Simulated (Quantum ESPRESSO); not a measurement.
# Monolayer T-PtS2: surface electronic structure, part 7 of 7

Aim: the bands that angle-resolved photoemission would see on monolayer T-PtS2, and the vacuum level. Spin–orbit coupling is left out of the bands unless a step names it.

Quantum ESPRESSO 7.5; DFT, PBEsol, plane waves, ultrasoft GBRV pseudopotentials, scalar-relativistic.

So far. Step 2 (The crystal that the slab is cut from: self-consistent …): At this level the gap is 0.78 eV on the k-mesh of the self-consistent run, which can miss the band edges.

### 8. Bands by layer (continued)

Peaks of A(k,E) at the labelled points: for each region the eleven nearest the zero at most, each over 6 % of that point's highest, and the highest may be left out; weight and spread sum the levels within three half widths or 0.3 eV, so near peaks share levels. Peaks of the spectral function, the first 40 of 73 rows:

| point | weight on | E (eV) | A (1/eV) | weight near the peak | rms spread of levels (eV) |
| --- | --- | --- | --- | --- | --- |
| K | total | -5.59 | 4.475 | 3 | 0.098 |
| K | total | -5.39 | 6.972 | 3 | 0.098 |
| K | total | -3.57 | 6.406 | 2 | 0 |
| K | total | -2.63 | 3.643 | 2 | 0.14 |
| K | total | -2.35 | 3.629 | 2 | 0.14 |
| K | total | -0.77 | 6.398 | 2 | 0 |
| K | total | 2.17 | 6.38 | 2 | 0 |
| K | top | -5.59 | 0.133 | 0.083 | 0.101 |
| K | top | -5.39 | 0.185 | 0.083 | 0.101 |
| K | top | -3.57 | 0.598 | 0.188 | 0 |
| K | top | -2.35 | 0.241 | 0.08 | 0.08 |
| K | top | -0.77 | 0.556 | 0.174 | 0 |
| K | top | 2.17 | 0.608 | 0.191 | 0 |
| K | middle | -5.39 | 2.119 | 0.854 | 0.093 |
| K | middle | -3.57 | 3.307 | 1.038 | 0 |
| K | middle | -2.63 | 1.776 | 0.589 | 0.079 |
| K | middle | -0.77 | 3.043 | 0.953 | 0 |
| K | middle | 2.17 | 1.965 | 0.616 | 0 |
| Γ | total | -5.83 | 6.481 | 2 | 0 |
| Γ | total | -5.37 | 3.476 | 1 | 0 |
| Γ | total | -3.03 | 6.379 | 2 | 0 |
| Γ | total | -0.75 | 6.045 | 2 | 0.034 |
| Γ | total | -0.31 | 6.666 | 2 | 0 |
| Γ | total | 3.31 | 6.396 | 2 | 0 |
| Γ | total | 5.39 | 3.675 | 2 | 0.136 |
| Γ | total | 5.65 | 3.779 | 2 | 0.136 |
| Γ | total | 6.21 | 6.344 | 2 | 0.017 |
| Γ | top | -5.83 | 0.067 | 0.016 | 0 |
| Γ | top | -5.37 | 0.374 | 0.117 | 0 |
| Γ | top | -0.73 | 0.898 | 0.307 | 0.033 |
| Γ | top | -0.33 | 0.365 | 0.099 | 0 |
| Γ | top | 3.31 | 0.438 | 0.136 | 0 |
| Γ | top | 5.39 | 0.965 | 0.467 | 0.134 |
| Γ | top | 5.65 | 0.746 | 0.467 | 0.134 |
| Γ | top | 6.21 | 0.991 | 0.309 | 0.014 |
| Γ | middle | -5.83 | 3.484 | 1.083 | 0 |
| Γ | middle | -5.37 | 1.408 | 0.393 | 0 |
| Γ | middle | -3.03 | 3.685 | 1.159 | 0 |
| Γ | middle | -0.75 | 1.14 | 0.387 | 0.034 |
| Γ | middle | -0.33 | 0.559 | 0.154 | 0 |

States with weight above 0.08 nearest the zero at K of the zone, within the window kept, -6.6 to 6.9 eV (levels that the program groups as degenerate share a row):

| E (eV) | weight, total | weight, top | weight, middle |
| --- | --- | --- | --- |
| -5.60 | 1.00 | 0.03 | 0.23 |
| -5.39 | 2.00 | 0.05 | 0.62 |
| -3.56 | 2.00 | 0.19 | 1.04 |
| -2.63 | 1.00 | 0.01 | 0.54 |
| -2.35 | 1.00 | 0.07 | 0.05 |
| -0.77 | 2.00 | 0.17 | 0.95 |
| 2.17 | 2.00 | 0.19 | 0.62 |

States with weight above 0.08 nearest the zero at Γ of the zone, within the window kept, -6.6 to 6.9 eV (levels that the program groups as degenerate share a row):

| E (eV) | weight, total | weight, top | weight, middle |
| --- | --- | --- | --- |
| -5.84 | 2.00 | 0.02 | 1.08 |
| -5.37 | 1.00 | 0.12 | 0.39 |
| -3.04 | 2.00 | 0.01 | 1.16 |
| -0.79 | 1.00 | 0.12 | 0.17 |
| -0.72 | 1.00 | 0.19 | 0.22 |
| -0.32 | 2.00 | 0.10 | 0.15 |
| 3.31 | 2.00 | 0.14 | 0.53 |
| 5.38 | 1.00 | 0.28 | 0.05 |
| 5.66 | 1.00 | 0.19 | 0.17 |
| 6.20 | 1.00 | 0.24 | 0.04 |

States with weight above 0.08 nearest the zero at M of the zone, within the window kept, -6.6 to 6.9 eV (levels that the program groups as degenerate share a row):

| E (eV) | weight, total | weight, top | weight, middle |
| --- | --- | --- | --- |
| -5.20 | 1.00 | 0.01 | 0.38 |
| -4.18 | 1.00 | 0.07 | 0.38 |
| -3.96 | 1.00 | 0.09 | 0.15 |
| -2.32 | 1.00 | 0.00 | 0.81 |
| -2.24 | 1.00 | 0.02 | 0.58 |
| -2.16 | 1.00 | 0.04 | 0.17 |
| -1.76 | 1.00 | 0.07 | 0.45 |
| -1.44 | 1.00 | 0.17 | 0.19 |
| 2.89 | 1.00 | 0.09 | 0.38 |
| 3.08 | 1.00 | 0.07 | 0.22 |

### 9. Other settings: self-consistent run: degauss = 0.00735

This step: DFT, PBEsol, plane waves, ultrasoft GBRV pseudopotentials, scalar-relativistic; changed: degauss = 0.00735 (Quantum ESPRESSO 7.5).

Some settings are changed to see whether the read-outs move.

The input, scf.in:

```
&control
  calculation = 'scf'
  prefix = 'pes'
  outdir = './tmp'
  pseudo_dir = './pp'
  tprnfor = .true.
/
&system
  ibrav = 0
  nat = 3
  ntyp = 2
  ecutwfc = 40.0
  ecutrho = 200.0
  occupations = 'smearing'
  nbnd = 22
  smearing = 'fd'
  degauss = 0.00735
/
&electrons
  conv_thr = 1.8e-08
  mixing_beta = 0.3
  electron_maxstep = 120
  mixing_mode = 'local-TF'
/
ATOMIC_SPECIES
S 32.0600 s_pbesol_v1.4.uspp.F.UPF
Pt 195.0840 pt_pbesol_v1.4.uspp.F.UPF
CELL_PARAMETERS angstrom
 3.543200190 0.000000000 0.000000000
 -1.771600100 3.068499950 0.000000000
 0.000000000 0.000000000 17.287617430
ATOMIC_POSITIONS crystal
S 0.333333330 0.666666670 0.569855940
Pt 0.000000000 0.000000000 0.500000000
S 0.666666670 0.333333330 0.430144060
K_POINTS automatic
12 12 1 0 0 0
```

Run with:

```sh
OMP_NUM_THREADS=1 mpirun -n 4 pw.x -nk 4 -in scf.in > scf.out
```

Log:

```text
[banner, memory and clock lines left out]
Program PWSCF v.7.5 starts

          URL

     Message from routine setup:
     using ibrav=0 with symmetry is DISCOURAGED, use correct ibrav instead

     G-vector sticks info

     bravais-lattice index     =            0
     lattice parameter (alat)  =       6.6957  a.u.
     unit-cell volume          =    1268.3922 (a.u.)^3
     number of atoms/cell      =            3
     number of atomic types    =            2
     number of electrons       =        28.00
     number of Kohn-Sham states=           22
     kinetic-energy cutoff     =      40.0000  Ry
     charge density cutoff     =     200.0000  Ry
     scf convergence threshold =      1.8E-08
     mixing beta               =       0.3000
     number of iterations used =            8  local-TF  mixing
     Exchange-correlation= SLA  PW   PSX  PSC
                           (   1   4  10   8   0   0   0)

     celldm(1)=   6.695678  celldm(2)=   0.000000  celldm(3)=   0.000000
     celldm(4)=   0.000000  celldm(5)=   0.000000  celldm(6)=   0.000000

     crystal axes: (cart. coord. in units of alat)
               a(1) = (   1.000000   0.000000   0.000000 )
               a(2) = (  -0.500000   0.866025   0.000000 )
               a(3) = (   0.000000   0.000000   4.879097 )

     reciprocal axes: (cart. coord. in units 2 pi/alat)
               b(1) = (  1.000000  0.577351 -0.000000 )
               b(2) = (  0.000000  1.154701  0.000000 )
               b(3) = (  0.000000 -0.000000  0.204956 )

     PseudoPot. # 1 for S  read from file:
     ./pp/s_pbesol_v1.4.uspp.F.UPF
     Pseudo is Ultrasoft + core correction, Zval =  6.0
     Generated by new atomic code, or converted to UPF format
     Using radial grid of  907 points,  6 beta functions with:
                l(1) =   0
                l(2) =   0
                l(3) =   1
                l(4) =   1
                l(5) =   2
                l(6) =   2
     Q(r) pseudized with  8 coefficients,  rinner =    1.300   1.300   1.300
                                                       1.300   1.300

     PseudoPot. # 2 for Pt read from file:
     ./pp/pt_pbesol_v1.4.uspp.F.UPF
     Pseudo is Ultrasoft + core correction, Zval = 16.0
     Generated by new atomic code, or converted to UPF format
     Using radial grid of  985 points,  6 beta functions with:
                l(1) =   0
                l(2) =   0
                l(3) =   1
                l(4) =   1
                l(5) =   2
                l(6) =   2
     Q(r) pseudized with  8 coefficients,  rinner =    1.300   1.300   1.300
                                                       1.300   1.300

     atomic species   valence    mass     pseudopotential
     S                 6.00    32.06000     S ( 1.00)
     Pt               16.00   195.08400     Pt( 1.00)

     12 Sym. Ops., with inversion, found

   Cartesian axes

     site n.     atom                  positions (alat units)
         1        S      tau(   1) = (  -0.0000000   0.5773500   2.7803824  )
         2        Pt     tau(   2) = (   0.0000000   0.0000000   2.4395485  )
         3        S      tau(   3) = (   0.5000000   0.2886750   2.0987146  )

     number of k points=    19  Fermi-Dirac smearing, width (Ry)=  0.0073
                       cart. coord. in units 2pi/alat
        k(    1) = (   0.0000000   0.0000000   0.0000000), wk =   0.0138889
        k(    2) = (   0.0000000   0.0962251   0.0000000), wk =   0.0833333
        k(    3) = (   0.0000000   0.1924502   0.0000000), wk =   0.0833333
        k(    4) = (   0.0000000   0.2886753   0.0000000), wk =   0.0833333
        k(    5) = (   0.0000000   0.3849004   0.0000000), wk =   0.0833333
        k(    6) = (   0.0000000   0.4811254   0.0000000), wk =   0.0833333
        k(    7) = (   0.0000000  -0.5773505   0.0000000), wk =   0.0416667
        k(    8) = (   0.0833333   0.1443376   0.0000000), wk =   0.0833333
        k(    9) = (   0.0833333   0.2405627   0.0000000), wk =   0.1666667
        k(   10) = (   0.0833333   0.3367878   0.0000000), wk =   0.1666667
        k(   11) = (   0.0833333   0.4330129   0.0000000), wk =   0.1666667
        k(   12) = (   0.0833333   0.5292380   0.0000000), wk =   0.1666667
        k(   13) = (   0.1666667   0.2886753   0.0000000), wk =   0.0833333
        k(   14) = (   0.1666667   0.3849004   0.0000000), wk =   0.1666667
        k(   15) = (   0.1666667   0.4811254   0.0000000), wk =   0.1666667
        k(   16) = (   0.1666667   0.5773505   0.0000000), wk =   0.0833333
        k(   17) = (   0.2500000   0.4330129   0.0000000), wk =   0.0833333
        k(   18) = (   0.2500000   0.5292380   0.0000000), wk =   0.1666667
        k(   19) = (   0.3333333   0.5773505   0.0000000), wk =   0.0277778

     Dense  grid:    60507 G-vectors     FFT dimensions: (  32,  32, 150)

     Smooth grid:    43457 G-vectors     FFT dimensions: (  27,  27, 135)

     Initial potential from superposition of free atoms

     starting charge      27.4999, renormalised to      28.0000

     negative rho (up, down):  1.787E-01 0.000E+00
     Starting wfcs are   20 randomized atomic wfcs +    2 random wfcs

     per-process dynamical memory:    52.7 Mb

     Self-consistent Calculation

     iteration #  1     ecut=    40.00 Ry     beta= 0.30
     Davidson diagonalization with overlap
     ethr =  1.00E-02,  avg # of iterations =  8.6

     negative rho (up, down):  1.686E-01 0.000E+00

     total energy              =    -258.78812054 Ry
     estimated scf accuracy    <       2.30720639 Ry

     iteration #  2     ecut=    40.00 Ry     beta= 0.30
     Davidson diagonalization with overlap
     ethr =  8.24E-03,  avg # of iterations =  1.0

     negative rho (up, down):  1.638E-01 0.000E+00

     total energy              =    -258.47540579 Ry
     estimated scf accuracy    <       0.94028738 Ry

     iteration #  3     ecut=    40.00 Ry     beta= 0.30
     Davidson diagonalization with overlap
     ethr =  3.36E-03,  avg # of iterations =  2.0

     negative rho (up, down):  1.740E-01 0.000E+00

     total energy              =    -258.65674102 Ry
     estimated scf accuracy    <       0.02317879 Ry

     iteration #  4     ecut=    40.00 Ry     beta= 0.30
     Davidson diagonalization with overlap
     ethr =  8.28E-05,  avg # of iterations =  7.5

     negative rho (up, down):  1.857E-01 0.000E+00

     total energy              =    -258.66225357 Ry
     estimated scf accuracy    <       0.01076610 Ry

     iteration #  5     ecut=    40.00 Ry     beta= 0.30
     Davidson diagonalization with overlap
     ethr =  3.85E-05,  avg # of iterations =  2.3

     negative rho (up, down):  1.840E-01 0.000E+00

     total energy              =    -258.66195727 Ry
     estimated scf accuracy    <       0.00274595 Ry

     iteration #  6     ecut=    40.00 Ry     beta= 0.30
     Davidson diagonalization with overlap
     ethr =  9.81E-06,  avg # of iterations =  4.7

     negative rho (up, down):  1.776E-01 0.000E+00

     total energy              =    -258.66207989 Ry
     estimated scf accuracy    <       0.00122488 Ry

     iteration #  7     ecut=    40.00 Ry     beta= 0.30
     Davidson diagonalization with overlap
     ethr =  4.37E-06,  avg # of iterations =  7.6

     negative rho (up, down):  1.774E-01 0.000E+00

     total energy              =    -258.66220941 Ry
     estimated scf accuracy    <       0.00033297 Ry

     iteration #  8     ecut=    40.00 Ry     beta= 0.30
     Davidson diagonalization with overlap
     ethr =  1.19E-06,  avg # of iterations =  5.5

     negative rho (up, down):  1.722E-01 0.000E+00

     total energy              =    -258.66188259 Ry
     estimated scf accuracy    <       0.00055641 Ry

     iteration #  9     ecut=    40.00 Ry     beta= 0.30
     Davidson diagonalization with overlap
     ethr =  1.19E-06,  avg # of iterations =  9.2

     negative rho (up, down):  1.701E-01 0.000E+00

     total energy              =    -258.66195399 Ry
     estimated scf accuracy    <       0.00003407 Ry

     iteration # 10     ecut=    40.00 Ry     beta= 0.30
     Davidson diagonalization with overlap
     ethr =  1.22E-07,  avg # of iterations =  5.8

     negative rho (up, down):  1.685E-01 0.000E+00

     total energy              =    -258.66189256 Ry
     estimated scf accuracy    <       0.00014795 Ry

     iteration # 11     ecut=    40.00 Ry     beta= 0.30
     Davidson diagonalization with overlap
     ethr =  1.22E-07,  avg # of iterations =  7.2

     negative rho (up, down):  1.684E-01 0.000E+00

     total energy              =    -258.66191158 Ry
     estimated scf accuracy    <       0.00000258 Ry

     iteration # 12     ecut=    40.00 Ry     beta= 0.30
     Davidson diagonalization with overlap
     ethr =  9.21E-09,  avg # of iterations =  1.7

     negative rho (up, down):  1.684E-01 0.000E+00

     total energy              =    -258.66191135 Ry
     estimated scf accuracy    <       0.00000160 Ry

     iteration # 13     ecut=    40.00 Ry     beta= 0.30
     Davidson diagonalization with overlap
     ethr =  5.72E-09,  avg # of iterations =  2.0

     negative rho (up, down):  1.685E-01 0.000E+00

     End of self-consistent calculation

          k = 0.0000 0.0000 0.0000 (  5393 PWs)   bands (ev):

   -54.5523 -54.5523 -54.4397 -15.8865 -13.4466  -7.4521  -7.4521  -6.9866
    -4.6499  -4.6499  -2.4001  -2.3315  -1.9305  -1.9305   1.6987   1.6987
     3.7708   4.0416   4.5842   4.6199   6.1102   6.4701

          k = 0.0000 0.0962 0.0000 (  5433 PWs)   bands (ev):

   -54.5538 -54.5527 -54.4395 -15.7953 -13.4727  -7.4367  -7.3946  -6.9068
    -4.7867  -4.7235  -2.8346  -2.1865  -1.8876  -1.7228   1.2354   1.5689
     3.9523   4.2892   4.7970   4.8799   6.1611   6.5410

          k = 0.0000 0.1925 0.0000 (  5420 PWs)   bands (ev):

   -54.5579 -54.5537 -54.4390 -15.5325 -13.5439  -7.3769  -7.2395  -6.6820
    -5.2287  -4.8727  -3.3979  -1.8861  -1.8702  -1.6560   0.4407   1.3304
     4.3804   4.6937   5.1708   5.2775   6.1591   6.7556

          k = 0.0000 0.2887 0.0000 (  5418 PWs)   bands (ev):

   -54.5635 -54.5551 -54.4382 -15.1347 -13.6400  -7.2848  -7.0436  -6.4285
    -5.8139  -4.9503  -3.7181  -2.0783  -2.0513  -1.7678   0.1551   1.2253
     4.5079   5.0104   5.2815   5.9030   6.6407   7.0124

          k = 0.0000 0.3849 0.0000 (  5420 PWs)   bands (ev):

   -54.5691 -54.5565 -54.4375 -14.6780 -13.7291  -7.4662  -6.8925  -6.4687
    -5.7154  -4.8190  -3.8217  -2.8244  -2.5570  -2.0645   0.5608   1.2963
     4.0339   5.6837   5.8793   6.1168   6.8007   7.5660

          k = 0.0000 0.4811 0.0000 (  5422 PWs)   bands (ev):

   -54.5732 -54.5576 -54.4370 -14.3028 -13.7713  -7.9880  -6.8275  -6.1555
    -5.4696  -4.4329  -3.7730  -3.4677  -3.1883  -2.5941   1.0626   1.4140
     3.8811   5.2922   6.5807   6.7235   7.5879   7.9481

          k = 0.0000-0.5774 0.0000 (  5454 PWs)   bands (ev):

   -54.5747 -54.5580 -54.4368 -14.1689 -13.7636  -8.2287  -6.8146  -5.7969
    -5.5689  -3.9306  -3.8560  -3.7735  -3.3706  -3.0493   1.2752   1.4657
     3.9070   5.0119   6.8163   7.4657   7.9546   8.0357

          k = 0.0833 0.1443 0.0000 (  5435 PWs)   bands (ev):

   -54.5565 -54.5535 -54.4391 -15.6181 -13.5214  -7.3949  -7.2915  -6.7551
    -4.9788  -4.9371  -3.2708  -1.9619  -1.8511  -1.6470   0.7259   1.2670
     4.2553   4.5778   5.1295   5.3997   6.0054   6.6656

          k = 0.0833 0.2406 0.0000 (  5415 PWs)   bands (ev):

[...]
4.7397   4.9760   5.3332   5.6941   6.3674   6.8838

          k = 0.0833 0.3368 0.0000 (  5417 PWs)   bands (ev):

[...]
4.5650   5.4384   5.6418   6.3185   6.7200   7.3470

          k = 0.0833 0.4330 0.0000 (  5414 PWs)   bands (ev):

[...]
4.1963   5.8273   6.2633   6.4755   7.2293   7.8317

          k = 0.0833 0.5292 0.0000 (  5420 PWs)   bands (ev):

[...]
4.1130   5.4515   6.8729   7.2426   7.8608   7.9210

          k = 0.1667 0.2887 0.0000 (  5401 PWs)   bands (ev):

[...]
5.2191   5.3754   5.4703   6.2891   6.6708   7.2954

          k = 0.1667 0.3849 0.0000 (  5408 PWs)   bands (ev):

[...]
4.9566   5.8414   6.0868   6.9486   7.1375   7.5644

          k = 0.1667 0.4811 0.0000 (  5418 PWs)   bands (ev):

[...]
4.7006   6.1795   6.7652   7.1436   7.6894   8.1879

          k = 0.1667 0.5774 0.0000 (  5424 PWs)   bands (ev):

   -54.5729 -54.5614 -54.4366 -14.0313 -13.7959  -7.9216  -6.9365  -5.9654
    -5.3654  -5.0711  -4.0059  -3.9459  -2.7708  -2.4246   0.7198   1.0534
     4.6467   6.1528   7.2636   7.4753   7.6428   8.3216

          k = 0.2500 0.4330 0.0000 (  5413 PWs)   bands (ev):

   -54.5705 -54.5621 -54.4368 -14.1397 -13.8216  -7.4362  -6.9693  -6.3912
    -5.4660  -5.4024  -3.8568  -3.5394  -2.9079  -1.8713   0.2976   0.9979
     5.2138   6.0286   6.8865   7.6603   7.7208   7.9558

          k = 0.2500 0.5292 0.0000 (  5414 PWs)   bands (ev):

   -54.5708 -54.5644 -54.4365 -13.9312 -13.8337  -7.5488  -6.9872  -6.5098
    -5.2668  -5.2481  -4.1043  -3.8862  -2.6790  -2.1688   0.4193   0.8579
     5.1906   6.6598   7.2769   7.6794   8.1096   8.2752

          k = 0.3333 0.5774 0.0000 (  5409 PWs)   bands (ev):

   -54.5681 -54.5681 -54.4364 -13.8459 -13.8459  -7.2148  -7.0067  -7.0067
    -5.1743  -5.1743  -4.2412  -3.9617  -2.3795  -2.3795   0.5564   0.5564
     5.3539   7.3865   7.3866   7.7394   7.7563   8.5214

     the Fermi energy is    -0.6897 ev

!    total energy              =    -258.66191170 Ry
     estimated scf accuracy    <       0.00000001 Ry
     smearing contrib. (-TS)   =      -0.00000713 Ry
     internal energy E=F+TS    =    -258.66190457 Ry

     The total energy is F=E-TS. E is the sum of the following terms:
     one-electron contribution =    -965.04682208 Ry
     hartree contribution      =     485.68686155 Ry
     xc contribution           =     -73.32855505 Ry
     ewald contribution        =     294.02661101 Ry

     convergence has been achieved in  13 iterations

     negative rho (up, down):  1.685E-01 0.000E+00

     Forces acting on atoms (cartesian axes, Ry/au):

     atom    1 type  1   force =     0.00000000   -0.00000000    0.00197085
     atom    2 type  2   force =     0.00000000    0.00000000    0.00000000
     atom    3 type  1   force =     0.00000000    0.00000000   -0.00197085

     Total force =     0.002787     Total SCF correction =     0.000096

     XML data file, charge density, pseudopotentials, collected wavefunctions

                                        0.00s GPU  (     338 calls)
```

Run time: 14 s. Hardware: 4 MPI ranks of Intel Xeon 6975P-C (Granite Rapids), shared host.

This step gave:

- Fermi energy: -0.6897 eV

Against step 6 (now smearing width 0.1 eV), the free energy stays within 0.05 meV an atom.

### 10. Other settings: planar potential: degauss = 0.00735

pp.x writes the bare plus Hartree potential and average.x takes its planar mean, whose flat part in the vacuum is the vacuum level.

The input, pp.in:

```
&inputpp
  prefix = 'pes'
  outdir = './tmp'
  filplot = 'v.dat'
  plot_num = 11
/
```

The input, average.in:

```
1
v.dat
1.0
400
3
3.779
```

Run with:

```sh
OMP_NUM_THREADS=1 pp.x -in pp.in > pp.out
OMP_NUM_THREADS=1 average.x < average.in > average.out
```

Log:

```text
[banner, memory and clock lines left out]
Program POST-PROC v.7.5 starts

          URL

     ./tmp/pes.save/

     IMPORTANT: XC functional enforced from input :
     Exchange-correlation= PBESOL
                           (   1   4  10   8   0   0   0)
     Any further DFT definition will be discarded
     Please, verify this is what you really want

     G-vector sticks info

     negative rho (up, down):  1.685E-01 0.000E+00

     Calling punch_plot, plot_num =  11
     Writing data to file  v.dat
     Message from routine chdens:
     namelist plot not found or invalid, exiting
```

It took 2.6 s on 1 MPI rank.

From the valence-band maximum. Planar mean, electrostatic potential against z:

| z (Å) | planar mean, electrostatic potential (eV) |
| --- | --- |
| 0.0 | 6.34 |
| 0.5 | 6.34 |
| 1.0 | 6.34 |
| 1.5 | 6.34 |
| 2.0 | 6.34 |
| 2.5 | 6.34 |
| 3.0 | 6.34 |
| 3.5 | 6.34 |
| 4.0 | 6.34 |
| 4.5 | 6.34 |
| 5.0 | 6.32 |
| 5.5 | 6.23 |
| 6.0 | 5.85 |
| 6.5 | 4.03 |
| 7.0 | -3.59 |
| 7.5 | -10.6 |
| 8.0 | -9.10 |
| 8.5 | -14.2 |
| 9.0 | -12.4 |
| 9.5 | -9.23 |
| 10.0 | -9.08 |
| 10.5 | 0.792 |
| 11.0 | 5.14 |
| 11.5 | 6.09 |
| 12.0 | 6.28 |
| 12.5 | 6.33 |
| 13.0 | 6.34 |
| 13.5 | 6.34 |
| 14.0 | 6.34 |
| 14.5 | 6.34 |
| 15.0 | 6.34 |
| 15.5 | 6.34 |
| 16.0 | 6.34 |
| 16.5 | 6.34 |
| 17.0 | 6.34 |

### 11. Summary of results

| Property | Result |
| --- | --- |
| ionisation potential | 6.34 eV |
| electron affinity (Kohn–Sham) | 4.57 eV |

The valence top of monolayer T-PtS2 lies 6.34 eV below the vacuum and the lowest empty level 4.57 eV. The gap on the path is indirect, from a point between K and Γ to a point between Γ and M. The scalar-relativistic gap is 0.99 eV wider than in the crystal as given, the usual direction, since the bands that disperse along the stacking narrow in few sheets; relaxation of the sheet may add to it. The in-plane lattice is the parent's, not this functional's own, and band edges are sensitive to such strain. Spin–orbit coupling is left out, which matters for the heavy atoms here. The affinity uses the Kohn–Sham gap, which is too small, so the true affinity is lower and the true ionisation potential usually higher.

[Logs are printed without paths, hosts, clocks, repeated set-up lines and the standing remarks that a program may print on its own settings, such as how far it seeks lower states.]

[Hosts, paths, dates, database ids (printed as entryN), source tags and the programs' standing remarks are cut or masked in the printed files.]

[Maps of the electrostatic potential energy from the unnamed code leave out the sawtooth potential of an applied field or a dipole correction, so their vacuum need not be flat; work functions include it.]
